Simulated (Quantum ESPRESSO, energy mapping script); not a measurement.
# Spin model of CuF2 monolayer from collinear orders, part 2 of 2

Wanted: the magnetic order of CuF2 monolayer, its couplings and an estimate of its ordering temperature, by LDA+U (3 eV), QE, GBRV.

LDA with U = 3 eV on Cu d, ortho-atomic projectors; plane waves, U on orthogonalised atomic orbitals unless named otherwise, collinear spin, no spin–orbit coupling.

So far. Step 3 (Parallel start in cell A (6 atoms)): The run ends ferromagnetic.

## 4. Run 2 (compensated +−; cell A, 6 atoms)

Level of this step: LDA with U = 3 eV on Cu d, ortho-atomic projectors, GBRV potentials (Quantum ESPRESSO).

This order reverses 2 of the 4 neighbours at 3.73 Å and 4 of the 4 neighbours at 5.28 Å, counted for an average magnetic atom.

The input, pw.in:

```
&control
  calculation = 'scf'
  prefix = 'pw'
  outdir = './tmp/'
  pseudo_dir = './pseudo/'
  verbosity = 'low'
/
&system
  ibrav = 0
  nat = 6
  ntyp = 3
  ecutwfc = 45
  ecutrho = 360
  nbnd = 46
  occupations = 'smearing'
  smearing = 'fd'
  degauss = 0.00367493
  nspin = 2
  starting_magnetization(1) = 0.0526
  starting_magnetization(2) = -0.0526
/
&electrons
  conv_thr = 1.5e-08
  electron_maxstep = 120
  mixing_beta = 0.3
  mixing_mode = 'plain'
/
ATOMIC_SPECIES
  Cu1 63.5460 Cu.upf
  Cu2 63.5460 Cu.upf
  F 18.9984 F.upf
CELL_PARAMETERS angstrom
  3.73279800 0.00000000 0.00000000
  0.00000000 7.46559600 0.00000000
  0.00000000 0.00000000 15.00000000
ATOMIC_POSITIONS crystal
  Cu1 0.00000000 0.00000000 0.50000000
  Cu2 0.00000000 0.50000000 0.50000000
  F 0.50000000 0.00000000 0.50000000
  F 0.50000000 0.50000000 0.50000000
  F 0.00000000 0.25000000 0.50000000
  F 0.00000000 0.75000000 0.50000000
K_POINTS automatic
  7 4 1 0 0 0
HUBBARD {ortho-atomic}
U Cu1-3d 3
U Cu2-3d 3
```

Launch:

```bash
OMP_NUM_THREADS=1 mpirun -n 4 pw.x -nk 4 -in pw.in > pw.out
```

The log of the run:

```text
[banner, memory and clock lines left out]
Program PWSCF v.7.5 starts
[...]
unit-cell volume          =    2820.8944 (a.u.)^3
     number of atoms/cell      =            6
[...]
number of electrons       =        66.00
     number of Kohn-Sham states=           46
     kinetic-energy cutoff     =      45.0000  Ry
     charge density cutoff     =     360.0000  Ry
     scf convergence threshold =      1.5E-08
[...]
Exchange-correlation=  SLA  PZ   NOGX NOGC
[...]
Hubbard projectors: ortho-atomic
     Hubbard parameters of DFT+U (Dudarev formulation) in eV:
[...]
atomic species   magnetization
[...]
8 Sym. Ops., with inversion, found
[...]
number of k points=    12  Fermi-Dirac smearing, width (Ry)=  0.0037
[...]
Number of occupied Hubbard levels =   16.0000
     Atomic wfc used for Hubbard projectors are orthogonalized
[...]
iteration #  1     ecut=    45.00 Ry     beta= 0.30
[...]
Number of occupied Hubbard levels =   17.8426
[...]
total energy              =   -1000.92827574 Ry
     estimated scf accuracy    <       0.94834412 Ry
     total magnetization       =    -0.00 Bohr mag/cell
     absolute magnetization    =     1.92 Bohr mag/cell
     iteration #  2     ecut=    45.00 Ry     beta= 0.30
[...]
total energy              =   -1001.13635623 Ry
     estimated scf accuracy    <       0.08638547 Ry
     total magnetization       =     0.00 Bohr mag/cell
     absolute magnetization    =     1.68 Bohr mag/cell
     iteration #  3     ecut=    45.00 Ry     beta= 0.30
[...]
total energy              =   -1001.13685503 Ry
     estimated scf accuracy    <       0.03453286 Ry
     total magnetization       =     0.00 Bohr mag/cell
     absolute magnetization    =     1.74 Bohr mag/cell
[...]
total energy              =   -1001.13873782 Ry
[...]
iteration # 11     ecut=    45.00 Ry     beta= 0.30
[...]
total energy              =   -1001.13873794 Ry
     estimated scf accuracy    <       0.00000003 Ry
     total magnetization       =     0.00 Bohr mag/cell
     absolute magnetization    =     1.79 Bohr mag/cell
     iteration # 12     ecut=    45.00 Ry     beta= 0.30
[...]
Magnetic moment per site  (integrated on atomic sphere of radius R)
     atom   1 (R=0.206)  charge= 16.1617  magn=  0.6963
     atom   2 (R=0.206)  charge= 16.1617  magn= -0.6963
[...]
SPIN  1
     eigenvalues:
[...]
eigenvectors (columns):
[...]
occupation matrix ns (before diag.):
[...]
SPIN  2
     eigenvalues:
[...]
eigenvectors (columns):
[...]
occupation matrix ns (before diag.):
[...]
-0.001  0.000  0.000  0.975 -0.000
       0.000  0.000  0.000 -0.000  0.995
     Number of occupied Hubbard levels =   18.3317
 ------ SPIN UP ------------
          k = 0.0000 0.0000 0.0000 ( 14385 PWs)   bands (ev):
  -116.3761-115.3413 -74.6067 -74.5221 -73.4472 -73.3883 -73.3370 -72.8903
   -26.7940 -26.4072 -26.2416 -26.0166 -11.6715  -9.7579  -9.7445  -9.4010
    -9.3535  -9.2264  -8.3458  -8.3228  -8.2491  -7.9952  -7.9455  -7.7503
    -7.6453  -7.5922  -7.5842  -7.1965  -7.0121  -6.9815  -6.9615  -6.2028
[...]
3.3477   3.4477   4.1473   4.3569   4.5527   5.3309
          k = 0.0000 0.1250 0.0000 ( 14414 PWs)   bands (ev):
  -116.3761-115.3413 -74.6067 -74.5221 -73.4472 -73.3883 -73.3370 -72.8903
[...]
3.2496   3.5275   4.1414   4.2431   5.2754   5.2933
          k = 0.0000-0.2500 0.0000 ( 14430 PWs)   bands (ev):
  -116.3761-115.3413 -74.6067 -74.5221 -73.4472 -73.3883 -73.3370 -72.8904
[...]
3.6333   3.6341   4.0179   4.0461   5.8236   5.8330
          k = 0.1429 0.0000 0.0000 ( 14379 PWs)   bands (ev):
[...]
k = 0.1429-0.2500 0.0000 ( 14408 PWs)   bands (ev):
[...]
k = 0.2857-0.2500 0.0000 ( 14406 PWs)   bands (ev):
[...]
------ SPIN DOWN ----------
[...]
k = 0.2857-0.2500 0.0000 ( 14406 PWs)   bands (ev):
[...]
k = 0.4286 0.0000 0.0000 ( 14343 PWs)   bands (ev):
[...]
k = 0.4286 0.1250 0.0000 ( 14347 PWs)   bands (ev):
  -116.3761-115.3413 -74.6067 -74.5228 -73.4472 -73.3883 -73.3377 -72.8903
[...]
4.3324   4.9667   5.3260   5.3346   5.3632   5.3748
          k = 0.4286-0.2500 0.0000 ( 14326 PWs)   bands (ev):
  -116.3761-115.3413 -74.6067 -74.5228 -73.4472 -73.3883 -73.3377 -72.8903
[...]
-6.9215  -6.8768  -6.7969  -6.5730  -6.4559  -6.3656  -6.1152  -5.9803
    -5.1418  -3.0208   2.2903   2.3888   2.5939   2.6019   4.1761   4.1956
     4.6015   4.6086   4.7083   4.7104   5.7809   5.7845
     the Fermi energy is    -4.8014 ev
!    total energy              =   -1001.13873791 Ry
     estimated scf accuracy    <          6.5E-09 Ry
     smearing contrib. (-TS)   =      -0.00000953 Ry
     internal energy E=F+TS    =   -1001.13872839 Ry
     The total energy is F=E-TS. E is the sum of the following terms:
     one-electron contribution =   -2935.63217116 Ry
     hartree contribution      =    1472.62193706 Ry
     xc contribution           =    -112.72568493 Ry
     ewald contribution        =     574.52304787 Ry
     Hubbard energy            =       0.07414277 Ry
     total magnetization       =    -0.00 Bohr mag/cell
     absolute magnetization    =     1.79 Bohr mag/cell
     convergence has been achieved in  12 iterations
```

The job ended after 86 s (4 MPI ranks of Arm Neoverse V2, shared host; peak memory 2.2 GiB; 5.7 min of CPU time).

Spin moment in the sphere by atom:

| atom | spin moment in the sphere (μB) |
| --- | --- |
| Cu1 | 0.696 |
| Cu2 | -0.696 |
| F3 | 0.083 |
| F4 | -0.083 |
| F5 | 0.000 |
| F6 | 0.000 |

The run ends antiferromagnetic, 73.45 meV a magnetic atom below the parallel order of its cell.

## 5. Run 3 (parallel; cell B, 6 atoms)

The parallel order again, as the reference for this cell.

This run holds the same structure in another cell (a 3.733 → 5.279 Å, γ 90.0 → 45.0°).

The input, pw.in:

```
&control
  calculation = 'scf'
  prefix = 'pw'
  outdir = './tmp/'
  pseudo_dir = './pseudo/'
  verbosity = 'low'
/
&system
  ibrav = 0
  nat = 6
  ntyp = 2
  ecutwfc = 45
  ecutrho = 360
  nbnd = 47
  occupations = 'smearing'
  smearing = 'fd'
  degauss = 0.00367493
  nspin = 2
  starting_magnetization(1) = 0.0526
/
&electrons
  conv_thr = 1.5e-08
  electron_maxstep = 120
  mixing_beta = 0.3
  mixing_mode = 'plain'
/
ATOMIC_SPECIES
  Cu 63.5460 Cu.upf
  F 18.9984 F.upf
CELL_PARAMETERS angstrom
  3.73279800 3.73279800 0.00000000
  0.00000000 7.46559600 0.00000000
  0.00000000 0.00000000 15.00000000
ATOMIC_POSITIONS crystal
  Cu 0.00000000 0.00000000 0.50000000
  Cu 0.00000000 0.50000000 0.50000000
  F 0.50000000 0.75000000 0.50000000
  F 0.50000000 0.25000000 0.50000000
  F 0.00000000 0.25000000 0.50000000
  F 0.00000000 0.75000000 0.50000000
K_POINTS automatic
  7 7 1 0 0 0
HUBBARD {ortho-atomic}
U Cu-3d 3
```

The log of the run:

```text
[banner, memory and clock lines left out]
Program PWSCF v.7.5 starts
[...]
unit-cell volume          =    2820.8944 (a.u.)^3
     number of atoms/cell      =            6
[...]
number of electrons       =        66.00
     number of Kohn-Sham states=           47
     kinetic-energy cutoff     =      45.0000  Ry
     charge density cutoff     =     360.0000  Ry
[...]
The total energy is F=E-TS. E is the sum of the following terms:
     one-electron contribution =   -2935.89556469 Ry
     hartree contribution      =    1472.88782137 Ry
     xc contribution           =    -112.72748812 Ry
     ewald contribution        =     574.52304787 Ry
     Hubbard energy            =       0.08485404 Ry
     total magnetization       =     1.57 Bohr mag/cell
     absolute magnetization    =     1.63 Bohr mag/cell
     convergence has been achieved in  15 iterations
[key lines of the parts left out:]
!    total energy              =   -1001.12797318 Ry
the Fermi energy is    -4.6077 ev
```

It took 1.9 min on 4 MPI ranks; peak memory 2.2 GiB; 7.6 min of CPU time.

The run ends ferromagnetic. For each magnetic atom its energy differs from the parallel run of the first cell by 1.93 meV, an error that one common reference would have brought in.

## 6. Run 4 (compensated +−; cell B, 6 atoms)

This order reverses 4 of the 4 neighbours at 3.73 Å and 0 of the 4 neighbours at 5.28 Å, counted for an average magnetic atom.

pw.in, as its differences from that of step 5:

```diff
@@ -10,6 +10,6 @@
   nat = 6
-  ntyp = 2
+  ntyp = 3
   ecutwfc = 45
   ecutrho = 360
-  nbnd = 47
+  nbnd = 46
   occupations = 'smearing'
@@ -19,2 +19,3 @@
   starting_magnetization(1) = 0.0526
+  starting_magnetization(2) = -0.0526
 /
@@ -27,3 +28,4 @@
 ATOMIC_SPECIES
-  Cu 63.5460 Cu.upf
+  Cu1 63.5460 Cu.upf
+  Cu2 63.5460 Cu.upf
   F 18.9984 F.upf
@@ -34,4 +36,4 @@
 ATOMIC_POSITIONS crystal
-  Cu 0.00000000 0.00000000 0.50000000
-  Cu 0.00000000 0.50000000 0.50000000
+  Cu1 0.00000000 0.00000000 0.50000000
+  Cu2 0.00000000 0.50000000 0.50000000
   F 0.50000000 0.75000000 0.50000000
@@ -43,2 +45,3 @@
 HUBBARD {ortho-atomic}
-U Cu-3d 3
+U Cu1-3d 3
+U Cu2-3d 3
```

The log of the run:

```text
[banner, memory and clock lines left out]
Program PWSCF v.7.5 starts
[...]
unit-cell volume          =    2820.8944 (a.u.)^3
     number of atoms/cell      =            6
[...]
number of electrons       =        66.00
     number of Kohn-Sham states=           46
     kinetic-energy cutoff     =      45.0000  Ry
     charge density cutoff     =     360.0000  Ry
[...]
The total energy is F=E-TS. E is the sum of the following terms:
     one-electron contribution =   -2935.84164779 Ry
     hartree contribution      =    1472.81086600 Ry
     xc contribution           =    -112.72362792 Ry
     ewald contribution        =     574.52304787 Ry
     Hubbard energy            =       0.07977466 Ry
     total magnetization       =     0.00 Bohr mag/cell
     absolute magnetization    =     1.61 Bohr mag/cell
     convergence has been achieved in  11 iterations
[key lines of the parts left out:]
!    total energy              =   -1001.15158719 Ry
the Fermi energy is    -4.8573 ev
```

The job ended after 91 s (4 MPI ranks; peak memory 2.3 GiB; 6.1 min of CPU time).

The run ends antiferromagnetic, 162.83 meV a magnetic atom below the parallel order of its cell.

## 7. Parallel start in cell C (9 atoms)

A new cell needs its own zero of energy.

The input, pw.in:

```
&control
  calculation = 'scf'
  prefix = 'pw'
  outdir = './tmp/'
  pseudo_dir = './pseudo/'
  verbosity = 'low'
/
&system
  ibrav = 0
  nat = 9
  ntyp = 2
  ecutwfc = 45
  ecutrho = 360
  nbnd = 68
  occupations = 'smearing'
  smearing = 'fd'
  degauss = 0.00367493
  nspin = 2
  starting_magnetization(1) = 0.0526
/
&electrons
  conv_thr = 2.2e-08
  electron_maxstep = 120
  mixing_beta = 0.3
  mixing_mode = 'plain'
/
ATOMIC_SPECIES
  Cu 63.5460 Cu.upf
  F 18.9984 F.upf
CELL_PARAMETERS angstrom
  3.73279800 3.73279800 0.00000000
  0.00000000 11.19839400 0.00000000
  0.00000000 0.00000000 15.00000000
ATOMIC_POSITIONS crystal
  Cu 0.00000000 0.00000000 0.50000000
  Cu 0.00000000 0.33333333 0.50000000
  Cu 0.00000000 0.66666667 0.50000000
  F 0.50000000 0.83333333 0.50000000
  F 0.50000000 0.16666667 0.50000000
  F 0.50000000 0.50000000 0.50000000
  F 0.00000000 0.16666667 0.50000000
  F 0.00000000 0.50000000 0.50000000
  F 0.00000000 0.83333333 0.50000000
K_POINTS automatic
  9 3 1 0 0 0
HUBBARD {ortho-atomic}
U Cu-3d 3
```

The log of the run:

```text
[banner, memory and clock lines left out]
Program PWSCF v.7.5 starts
[...]
unit-cell volume          =    4231.3416 (a.u.)^3
     number of atoms/cell      =            9
[...]
number of electrons       =        99.00
     number of Kohn-Sham states=           68
     kinetic-energy cutoff     =      45.0000  Ry
     charge density cutoff     =     360.0000  Ry
[...]
The total energy is F=E-TS. E is the sum of the following terms:
     one-electron contribution =   -4404.10505761 Ry
     hartree contribution      =    2209.57750649 Ry
     xc contribution           =    -169.08688928 Ry
     ewald contribution        =     861.78457181 Ry
     Hubbard energy            =       0.13797592 Ry
     total magnetization       =     2.09 Bohr mag/cell
     absolute magnetization    =     2.16 Bohr mag/cell
     convergence has been achieved in  13 iterations
[key lines of the parts left out:]
!    total energy              =   -1501.69263931 Ry
the Fermi energy is    -4.6093 ev
```

The job ended after 3.7 min (4 MPI ranks; peak memory 3.5 GiB).

The run ends ferromagnetic. For each magnetic atom its energy differs from the parallel run of the first cell by -1.64 meV, an error that one common reference would have brought in.

## 8. Run 6 (uncompensated ++−; cell C, 9 atoms)

This order reverses 2.67 of the 4 neighbours at 3.73 Å and 1.33 of the 4 neighbours at 5.28 Å, counted for an average magnetic atom.

pw.in, as its differences from that of step 7:

```diff
@@ -10,6 +10,6 @@
   nat = 9
-  ntyp = 2
+  ntyp = 3
   ecutwfc = 45
   ecutrho = 360
-  nbnd = 68
+  nbnd = 67
   occupations = 'smearing'
@@ -19,2 +19,3 @@
   starting_magnetization(1) = 0.0526
+  starting_magnetization(2) = -0.0526
 /
@@ -27,3 +28,4 @@
 ATOMIC_SPECIES
-  Cu 63.5460 Cu.upf
+  Cu1 63.5460 Cu.upf
+  Cu2 63.5460 Cu.upf
   F 18.9984 F.upf
@@ -34,5 +36,5 @@
 ATOMIC_POSITIONS crystal
-  Cu 0.00000000 0.00000000 0.50000000
-  Cu 0.00000000 0.33333333 0.50000000
-  Cu 0.00000000 0.66666667 0.50000000
+  Cu1 0.00000000 0.00000000 0.50000000
+  Cu1 0.00000000 0.33333333 0.50000000
+  Cu2 0.00000000 0.66666667 0.50000000
   F 0.50000000 0.83333333 0.50000000
@@ -46,2 +48,3 @@
 HUBBARD {ortho-atomic}
-U Cu-3d 3
+U Cu1-3d 3
+U Cu2-3d 3
```

The log of the run:

```text
[banner, memory and clock lines left out]
Program PWSCF v.7.5 starts
[...]
unit-cell volume          =    4231.3416 (a.u.)^3
     number of atoms/cell      =            9
[...]
number of electrons       =        99.00
     number of Kohn-Sham states=           67
     kinetic-energy cutoff     =      45.0000  Ry
     charge density cutoff     =     360.0000  Ry
[...]
The total energy is F=E-TS. E is the sum of the following terms:
     one-electron contribution =   -4403.63195332 Ry
     hartree contribution      =    2209.10189718 Ry
     xc contribution           =    -169.08726340 Ry
     ewald contribution        =     861.78457181 Ry
     Hubbard energy            =       0.11648672 Ry
     total magnetization       =     1.00 Bohr mag/cell
     absolute magnetization    =     2.55 Bohr mag/cell
     convergence has been achieved in  13 iterations
[key lines of the parts left out:]
!    total energy              =   -1501.71626697 Ry
the Fermi energy is    -4.6401 ev
```

Wall time 3.8 min (4 MPI ranks); peak memory 3.6 GiB.

The run ends ferrimagnetic, 108.84 meV a magnetic atom below the parallel order of its cell.

## 9. Mapping onto a Heisenberg model

Each energy difference is a sum of couplings weighted by the pairs that the order reverses. A few near shells are fitted to the differences by least squares. Energies are those extrapolated to zero occupation width, not the free energies F.

The orders that converged (zero: parallel moments in the same cell):

| order | atoms | energy (meV a magnetic atom) | moments (μB) | moments kept as typed | opposed neighbours at 3.73, 5.28 Å |
| --- | --- | --- | --- | --- | --- |
| parallel in cell A | 6 | 0.00 | 0.61 | yes | 0, 0 |
| compensated +− in cell A | 6 | -73.45 | 0.70 | yes | 2, 4 |
| parallel in cell B | 6 | 0.00 | 0.62 | yes | 0, 0 |
| compensated +− in cell B | 6 | -162.83 | 0.65 | yes | 4, 0 |
| parallel in cell C | 9 | 0.00 | 0.55 | yes | 0, 0 |
| uncompensated ++− in cell C | 9 | -108.84 | 0.61 to 0.69 | yes | 2.67, 1.33 |

The Heisenberg fit (each pair counts twice, positive J is ferromagnetic):

| pair | distance (Å) | neighbours | J (meV) |
| --- | --- | --- | --- |
| Cu–Cu | 3.73 | 4 | -20.5 |
| Cu–Cu | 5.28 | 4 | 0.973 |

Adding the shell at 7.47 Å gives -20, 1.00 and -0.55 meV and a mean-field temperature of 644 K, an exact solve that tests nothing.

The script's first fit took in one more shell; these couplings, and the temperatures drawn from them, were computed anew from the same energies.

Limits of this fit: couplings between layers, chains or clusters are absent from the fit or under 2 % of the largest, so temperatures below mark short-range order; moments change by up to 25 % between orders; some orders are gapless and others have a gap.

In mean field these couplings order at 664 K, and give a Curie–Weiss temperature of -604 K.

## 10. Finite temperature

Mean field ignores fluctuations and overstates the ordering temperature, so the model is also sampled. The heat capacity peaks where order sets in.

Classical unit spins with these couplings on 20×14×1 copies of a cell that holds the lowest order (560 spins), heat-bath sweeps, cooled from random directions, 300 sweeps to settle and 900 measured at each temperature.

| T (K) | heat capacity (k_B a spin) |
| --- | --- |
| 79.7 | 1.18 |
| 148 | 1.00 |
| 217 | 1.11 |
| 285 | 1.52 |
| 319 | 1.53 |
| 354 | 1.44 |
| 422 | 1.25 |
| 457 | 1.17 |
| 525 | 0.79 |
| 594 | 0.66 |
| 662 | 0.42 |
| 731 | 0.40 |

The smoothed heat capacity has a broad peak at 324 K. An isotropic layer has no long-range order above 0 K, so no order parameter is shown.

## 11. Results

```yaml
lowest_order_tried: compensated +− in cell B
largest_fitted_value_cu_cu_at_3p73_a: -20.5 meV
ordering_temperature_mean_field: 664 K
heat_capacity_peak_monte_carlo: 324 K
```

In words: Of the orders tried, CuF2 monolayer prefers the order “compensated +− in cell B” under LDA+U (3 eV), QE, GBRV, with 4 of 4 neighbours at 3.73 Å and 0 of 4 neighbours at 5.28 Å opposed. The largest fitted coupling is the Cu–Cu pair at 3.73 Å, antiferromagnetic at -20 meV, across a ligand at about 180°. The orders also reverse pairs at 7.47 Å, which are not fitted, so the fitted values hold their part too. With 3 differences for 2 couplings the fit misses by 2.2 meV at most, a small part of the spread. Taking in the shell at 7.47 Å as well gives -20, 1.00 and -0.55 meV and a mean-field temperature of 644 K. The shorter fit, which has an equation to spare, is the one used. In the fitted orders moments change by up to 25 % against the parallel run of the same cell, so a model of fixed spins is doubtful here. The fit is in doubt: some orders are gapless and others have a gap. The couplings are then rough, the small ones most of all. The fitted couplings above 2 % of the largest link the moments within layers only, where isotropic couplings give no order above 0 K. The peak at 324 K marks where short-range order sets in on this finite lattice; real ordering needs anisotropy.

[Logs and program files are shortened in this print: banners, set-up blocks, solver, clock and traceback lines can be left out without a mark of their own.]

[Logs are printed without paths, hosts, clocks, repeated set-up lines and the standing remarks that a program may print on its own settings, such as how far it seeks lower states.]

[Hosts, paths, dates, database ids (printed as entryN), source tags and the programs' standing remarks are cut or masked in the printed files.]

[Where a cell is said to come from a database of computed structures, the database is the Materials Project.]
